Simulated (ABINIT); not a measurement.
An input for ABINIT 10.8.3.22 (patched build) (TaAgO3 (Pm-3m)):

```
acell 3*1.0 Angstrom
rprim 
  3.999370000000 0.000000000000 0.000000000000
  0.000000000000 3.999370000000 0.000000000000
  0.000000000000 0.000000000000 3.999370000000
ntypat 3
znucl 73 47 8
natom 5
typat 1 2 3 3 3
xred 
  0.000000000000 0.000000000000 0.000000000000
  0.500000000000 0.500000000000 0.500000000000
  0.000000000000 0.000000000000 0.500000000000
  0.000000000000 0.500000000000 0.000000000000
  0.500000000000 0.000000000000 0.000000000000
pp_dirpath "pseudos"
pseudos "Ta.upf, Ag.upf, O.upf"
ecut 37
ngkpt 2 2 2
nshiftk 1
shiftk 0 0 0
kptopt 1
chksymbreak 0
istwfk *1
occopt 1
irdwfk 1
optdriver 3
nband 149
ecuteps 4
inclvkb 2
awtr 1
symchi 1
gwcalctyp 1
nfreqre 0
nfreqim 8
gwrpacorr 1
indata_prefix "in"
outdata_prefix "out"
tmpdata_prefix "tmp"
```

```sh
abinit run.abi > log
```

**Question.** Estimate wall time and host memory on 1 MPI rank of Arm Neoverse V2, shared host.

It took 73 s; on shared hardware allow 37 s to 2.4 min. Peak host memory was 0.33 GiB.

[Paths, hosts, dates, memory and timing lines, banners, echoed tables and standing remarks are left out of the program output.]

[Logs are printed without paths, hosts, clocks, repeated set-up lines and the standing remarks that a program may print on its own settings, such as how far it seeks lower states.]

[Runs of the session that timed out or met a known fault of the program may be left out.]

[Hosts, paths, dates, database ids (printed as entryN), source tags and the programs' standing remarks are cut or masked in the printed files.]

[G0W0 gaps are taken among the corrected bands and points alone; a level outside them can change the order at an edge.]

[Where the unnamed code stands beside ABINIT at settings called matched, ABINIT's density can come from a denser mesh and the files from another edition; pairs whose starting gaps differed by over 0.03 eV were left out, so agreement reads better than it is.]
